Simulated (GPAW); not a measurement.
## Se K-edge XANES of CdCu2GeSe4 (I-42m)

What does one-electron theory with a core hole give for the Se K edge of CdCu2GeSe4 (I-42m)?

Program: GPAW 26.7.0. Level of theory: X-ray absorption from dipole matrix elements to empty bands, plane-wave PAW LDA. Results are calculated unless marked as measured.

### Step 1. The starting structure

It takes space group I-42m (No. 121, tetragonal). The conventional cell has a = 5.748 Å, b = 5.748 Å, c = 11.053 Å, α = 90.00°, β = 90.00°, γ = 90.00°. Nearest to Cd lie 4 Se at 2.65 Å. Nearest to Se lie 1 Ge at 2.38 Å and 2 Cu at 2.41 Å and 1 Cd at 2.65 Å. Ge has 4 Se at 2.38 Å nearest. Nearest to Cu lie 4 Se at 2.41 Å. Farther neighbours and most contacts between anions are not listed.

As a file:

```cif
data_structure
_symmetry_space_group_name_H-M 'I-42m'
_symmetry_Int_Tables_number 121
_cell_length_a 5.7482
_cell_length_b 5.7482
_cell_length_c 11.0533
_cell_angle_alpha 90.000
_cell_angle_beta 90.000
_cell_angle_gamma 90.000
_cell_volume 365.22
loop_
_atom_site_label
_atom_site_type_symbol
_atom_site_symmetry_multiplicity
_atom_site_Wyckoff_symbol
_atom_site_fract_x
_atom_site_fract_y
_atom_site_fract_z
_atom_site_occupancy
Cd1 Cd 2 a 0.00000 0.00000 0.00000 1
Se1 Se 8 i 0.22950 0.77050 0.36630 1
Ge1 Ge 2 b 0.50000 0.50000 0.00000 1
Cu1 Cu 4 d 0.00000 0.50000 0.25000 1
```

### Step 2. Ground state of the crystal

A plain self-consistent run shows whether there is a gap, which decides the set-up of the core-hole run.

Contents of scf.py:

```python
import numpy as np
from ase import Atoms
from ase.parallel import parprint, paropen
from gpaw import GPAW, PW, FermiDirac, Mixer, MixerDif, setup_paths
from gpaw.test import gen
setup_paths.insert(0, '.')
gen('Se', name='nch1s', xcname='LDA', corehole=(1, 0, 0), write_xml=True)
from gpaw.mpi import world
world.barrier()

atoms = Atoms('CdSe4GeCu2',
    cell=[[-2.8741, 2.8741, 5.52665],
     [2.8741, -2.8741, 5.52665],
     [2.8741, 2.8741, -5.52665]],
    scaled_positions=[[0, 0, 0],
     [0.1368, 0.5958, 0],
     [0.8632, 0.8632, 0.459],
     [0.5958, 0.1368, 0],
     [0.4042, 0.4042, 0.541],
     [0.5, 0.5, 0],
     [0.75, 0.25, 0.5],
     [0.25, 0.75, 0.5]],
    pbc=True)
atoms.calc = calc = GPAW(legacy_gpaw=True, mode=PW(430), xc='LDA', setups={1: 'nch1s'},
    kpts={'size': (5, 5, 5), 'gamma': True}, occupations=FermiDirac(0.05),
    charge=0, mixer=Mixer(0.1, 5, 50), maxiter=150,
    convergence={'density': 0.0001}, txt='scf.txt')
energy = atoms.get_potential_energy() + calc.get_reference_energy()
ef = calc.get_fermi_level()
out = dict(energy=energy, fermi=ef, forces=atoms.get_forces().tolist())
parprint(f'all-electron energy {energy:.4f} eV, Fermi level {ef:.4f} eV')
ev = np.array([[calc.get_eigenvalues(k, s) for k in range(len(calc.get_ibz_k_points()))] for s in range(calc.get_number_of_spins())])
out['homo'], out['lumo'], out['counts'] = ev[ev < ef].max(), ev[ev > ef].min(), sorted(set((ev < ef).sum((0, 2)).tolist()))
out['filled'] = (ev[:, 0] < ef).sum(1).tolist()
import json
with paropen('out.json', 'w') as f:
    json.dump(out, f)
```

On the command line:

```
$ OMP_NUM_THREADS=1 mpirun -n 4 gpaw python scf.py
```

Numbers of over 12 decimals in the logs are rounded to 6 here.

Log:

```text
Input parameters:
  convergence: {density: 0.0001}
  kpts: {gamma: True,
         size: (5, 5, 5)}
  maxiter: 150
  mixer: {backend: pulay,
          beta: 0.1,
          method: separate,
          nmaxold: 5,
          weight: 50}
  mode: {ecut: 430.0,
         name: pw}
  occupations: {fixmagmom: False,
                name: fermi-dirac,
                width: 0.05}
  setups: {1: nch1s}

Initialize ...

[... PAW data sets ...]

Reference energy: -563024.673017  # eV

Spin-paired calculation

[... convergence settings ...]
Symmetries present (total): 2
  [... symmetry matrices ...]

125 k-points: 5 x 5 x 5 Monkhorst-Pack grid
39 k-points in the irreducible part of the Brillouin zone
       k-points in crystal coordinates                weights
   0:     0.00000000    0.00000000    0.00000000          1/125
   1:     0.00000000    0.00000000    0.20000000          2/125
   2:     0.00000000    0.00000000    0.40000000          2/125
   3:     0.00000000    0.20000000    0.00000000          4/125
   4:     0.00000000    0.20000000    0.20000000          4/125
   5:     0.00000000    0.20000000    0.40000000          2/125
   6:     0.00000000    0.40000000   -0.20000000          2/125
   7:     0.00000000    0.40000000    0.00000000          4/125
   8:     0.00000000    0.40000000    0.40000000          4/125
   9:     0.20000000   -0.40000000   -0.40000000          2/125
          ...
  38:     0.40000000    0.40000000    0.40000000          4/125

Wave functions: Plane wave expansion
  Cutoff energy: 430.000 eV
  Number of coefficients (min, max): 3679, 3724
  Pulay-stress correction: 0.000000 eV/Ang^3 (de/decut=0.000000)
  Using FFTW library
  Wavefunction extrapolation:
    Improved wavefunction reuse through dual PAW basis

Occupation numbers: Fermi-Dirac:
  width: 0.0500  # eV

Eigensolver
   Davidson(niter=2)

Densities:
  Coarse grid: 35*35*35 grid
  Fine grid: 70*70*70 grid
  Total Charge: 0.000000

Density mixing:
  Method: separate
  Backend: pulay
  Linear mixing parameter: 0.1
  old densities: 5
  Width of damping distribution: 1.1
  Damping of long wavelength oscillations: 50

[... Hamiltonian set-up ...]
Number of atoms: 8
Number of atomic orbitals: 47
Number of bands in calculation: 42
Number of valence electrons: 62
Bands to converge: occupied

... initialized

Initializing position-dependent things.

Density initialized from atomic densities
Creating initial wave functions:
  42 bands from LCAO basis set

               Se

           Ge
         Se
             Cu
              Se
                  Cu
                Se

           Cd

Atomic positions and initial magnetic moments

Positions:
   0 Cd     0.000000    0.000000    0.000000    ( 0.0000,  0.0000,  0.0000)
   1 Se     1.319212   -1.319212    4.048824    ( 0.0000,  0.0000,  0.0000)
   2 Se     1.319212    1.319212    7.004476    ( 0.0000,  0.0000,  0.0000)
   3 Se    -1.319212    1.319212    4.048824    ( 0.0000,  0.0000,  0.0000)
   4 Se     1.554888    1.554888    1.477826    ( 0.0000,  0.0000,  0.0000)
   5 Ge     0.000000    0.000000    5.526650    ( 0.0000,  0.0000,  0.0000)
   6 Cu     0.000000    2.874100    2.763325    ( 0.0000,  0.0000,  0.0000)
   7 Cu     2.874100    0.000000    2.763325    ( 0.0000,  0.0000,  0.0000)

Unit cell:
           periodic     x           y           z      points  spacing
  1. axis:    yes   -2.874100    2.874100    5.526650    35     0.1457
  2. axis:    yes    2.874100   -2.874100    5.526650    35     0.1457
  3. axis:    yes    2.874100    2.874100   -5.526650    35     0.1161

  Lengths:   6.860376   6.860376   6.860376
  Angles:  130.464376 130.464376  72.665467

Effective grid spacing dv^(1/3) = 0.1621

iter:   1   -36.680899
iter:   2   -35.746287   -1.54  -1.25
iter:   3   -35.280450   -1.46  -1.30
iter:   4   -35.108781   -2.14  -1.43
iter:   5   -35.079866   -2.53  -1.64
iter:   6   -35.050132   -2.49  -1.94
iter:   7   -35.044544   -2.94  -2.42
iter:   8   -35.041587c  -3.52  -2.65
iter:   9   -35.040691c  -4.41  -2.74
iter:  10   -35.040669c  -5.36  -3.32
iter:  11   -35.040643c  -5.99  -3.40
iter:  12   -35.040630c  -6.27  -3.52
iter:  13   -35.040627c  -6.81  -3.63
iter:  14   -35.040624c  -6.91  -3.69
iter:  15   -35.040623c  -7.59c -3.91
iter:  16   -35.040620c  -6.88  -4.01c
iter:  17   -35.040620c  -7.67c -4.81c

Converged after 17 iterations.

Dipole moment: (-0.000000, 0.000000, -0.000000) |e|*Ang

Energy contributions relative to reference atoms: (reference = -563024.673017)

Kinetic:        +37.021884
Potential:      -37.335270
External:        +0.000000
XC:             -34.867730
Entropy (-ST):   -0.002439
Local:           +0.141715
SIC:             +0.000000
--------------------------
Free energy:    -35.041840
Extrapolated:   -35.040620

Showing only first 2 kpts
 Kpt  Band  Eigenvalues  Occupancy
  0    29      4.97229    1.54798
  0    30      4.98129    1.48199
  0    31      4.98129    1.48199
  0    32      6.70113    0.00000

  1    29      4.37287    2.00000
  1    30      4.86126    1.93856
  1    31      6.00150    0.00000
  1    32      7.30784    0.00000

Fermi level: 5.03384

No gap
No difference between direct/indirect transitions

Forces in eV/Ang:
  0 Cd    0.00000   -0.00000    0.00000
  1 Se    0.24180   -0.24180   -0.36637
  2 Se    0.24180    0.24180    0.36637
  3 Se   -0.24180    0.24180   -0.36637
  4 Se   -0.24180   -0.24180    0.36637
  5 Ge    0.00000   -0.00000   -0.00000
  6 Cu   -0.00000   -0.00000    0.00000
  7 Cu    0.00000    0.00000    0.00000
Scalar-relativistic atomic LDA calculation for Se (Selenium, Z=34)
Core hole in 1s state (1s occupation: 2.0)
600 radial gridpoints.
|------------------------------------------------|
|------------------------------------------------|
[... the atom generator's iteration count ...]

Energy contributions:
-------------------------
Kinetic:    +2473.673807
XC:           -84.568572
Potential:  -4815.191637
-------------------------
Total:      -2426.086403

state      eigenvalue         ekin         rmax
-----------------------------------------------
1s^2.0 :  -458.454063   585.610500        0.029
2s^2.0 :   -58.944272   113.958427        0.165
2p^6.0 :   -51.926385   111.024402        0.132
3s^2.0 :    -7.811225    26.858720        0.503
3p^6.0 :    -5.612216    24.321149        0.500
3d^10.0:    -1.962010    19.216000        0.451
4s^2.0 :    -0.642093     3.714776        1.502
4p^4.0 :    -0.244602     2.288913        1.798
-----------------------------------------------
(units: Bohr and Hartree)

Generating PAW setup
Kinetic energy of the core from tauc = 2487.595922
Cutoffs:
rc(s)=1.600
rc(p)=1.900
rc(d)=1.600
rc(vbar)=1.440
rc(comp)=1.600
rc(nct)=1.900

Kinetic energy of the core states: 2457.088603
Charge: 0.0
Core electrons: 28.0
Valence electrons: 6.0
Pseudo-core charge: 1.089569
Shape function alpha=3.906
Pseudo-electron charge 7.390631
state    eigenvalue         norm
--------------------------------
4s(2) :    -0.642093     1.095786
*s    :     0.357907
4p(4) :    -0.244602     1.027373
*p    :     0.755398
*d    :     0.000000
--------------------------------

Diagonalizing with gridspacing h=0.050

state   all-electron     PAW
-------------------------------
4s:      -0.642093    -0.642657
4p:      -0.244602    -0.244988
*d:                    0.040490
*f:                    0.073581
-------------------------------
all-electron energy -563059.7136 eV, Fermi level 5.0338 eV
```

The job ended after 66 s (4 MPI ranks of Arm Neoverse V1, shared host; peak memory 0.28 GiB; 4.4 min of CPU time).

The mesh shows no gap, so the system is treated as a metal and the core electron is put at the Fermi level (neutral cell).

### Step 3. Supercell without a hole, the energy reference

The photon energy needs a difference of total energies, so the cell and mesh of the coming hole run are first run without a hole.

scf.py, as its differences from that of step 2:

```diff
@@ -10,17 +10,25 @@
 
-atoms = Atoms('CdSe4GeCu2',
+atoms = Atoms('Cd2Se8Ge2Cu4',
     cell=[[-2.8741, 2.8741, 5.52665],
      [2.8741, -2.8741, 5.52665],
-     [2.8741, 2.8741, -5.52665]],
+     [5.7482, 5.7482, 0]],
     scaled_positions=[[0, 0, 0],
+     [0.5, 0.5, 0.5],
      [0.1368, 0.5958, 0],
-     [0.8632, 0.8632, 0.459],
+     [0.6368, 0.0958, 0.5],
+     [0.6337, 0.6337, 0.2295],
+     [0.1337, 0.1337, 0.7295],
      [0.5958, 0.1368, 0],
-     [0.4042, 0.4042, 0.541],
+     [0.0958, 0.6368, 0.5],
+     [0.1337, 0.1337, 0.2705],
+     [0.6337, 0.6337, 0.7705],
      [0.5, 0.5, 0],
-     [0.75, 0.25, 0.5],
-     [0.25, 0.75, 0.5]],
+     [0, 0, 0.5],
+     [0.5, 0, 0.25],
+     [0, 0.5, 0.75],
+     [0, 0.5, 0.25],
+     [0.5, 0, 0.75]],
     pbc=True)
-atoms.calc = calc = GPAW(legacy_gpaw=True, mode=PW(430), xc='LDA', setups={1: 'nch1s'},
-    kpts={'size': (5, 5, 5), 'gamma': True}, occupations=FermiDirac(0.05),
+atoms.calc = calc = GPAW(legacy_gpaw=True, mode=PW(430), xc='LDA', setups={2: 'nch1s'},
+    kpts={'size': (3, 3, 3), 'gamma': True}, occupations=FermiDirac(0.1),
     charge=0, mixer=Mixer(0.1, 5, 50), maxiter=150,
```

Log:

```text
Input parameters:
  convergence: {density: 0.0001}
  kpts: {gamma: True,
         size: (3, 3, 3)}
  maxiter: 150
  mixer: {backend: pulay,
          beta: 0.1,
          method: separate,
          nmaxold: 5,
          weight: 50}
  mode: {ecut: 430.0,
         name: pw}
  occupations: {fixmagmom: False,
                name: fermi-dirac,
                width: 0.1}
  setups: {2: nch1s}

Initialize ...

[...]
4s(2) :    -0.642093     1.095786
*s    :     0.357907
4p(4) :    -0.244602     1.027373
*p    :     0.755398
*d    :     0.000000
--------------------------------

Diagonalizing with gridspacing h=0.050

state   all-electron     PAW
-------------------------------
4s:      -0.642093    -0.642657
4p:      -0.244602    -0.244988
*d:                    0.040490
*f:                    0.073581
-------------------------------
all-electron energy -1126119.3846 eV, Fermi level 5.1260 eV
[key lines of the parts left out:]
Converged after 18 iterations.
Dipole moment: (-0.000000, 0.000000, -30.125366) |e|*Ang
Free energy:    -70.054899
Fermi level: 5.12595
```

Elapsed: 61 s, on 4 MPI ranks; peak memory 0.29 GiB; 4 min of CPU time.

Reference energy: -1126119.385 eV with the cores included.

[end of part 1 of 2]

[Banner, clock and machine lines of the logs are left out without a mark of their own.]

[Logs are printed without paths, hosts, clocks, repeated set-up lines and the standing remarks that a program may print on its own settings, such as how far it seeks lower states.]

[Hosts, paths, dates, database ids (printed as entryN), source tags and the programs' standing remarks are cut or masked in the printed files.]

[Lists of maxima count a maximum above −3 eV only where it reaches 4 % of the highest in the window and stands out from its surroundings by 2 % of it (1.5 % where it reaches 55 %); shoulders and weaker maxima are passed over, and of the rest the first, up to two pre-edge ones and the few strongest are named.]
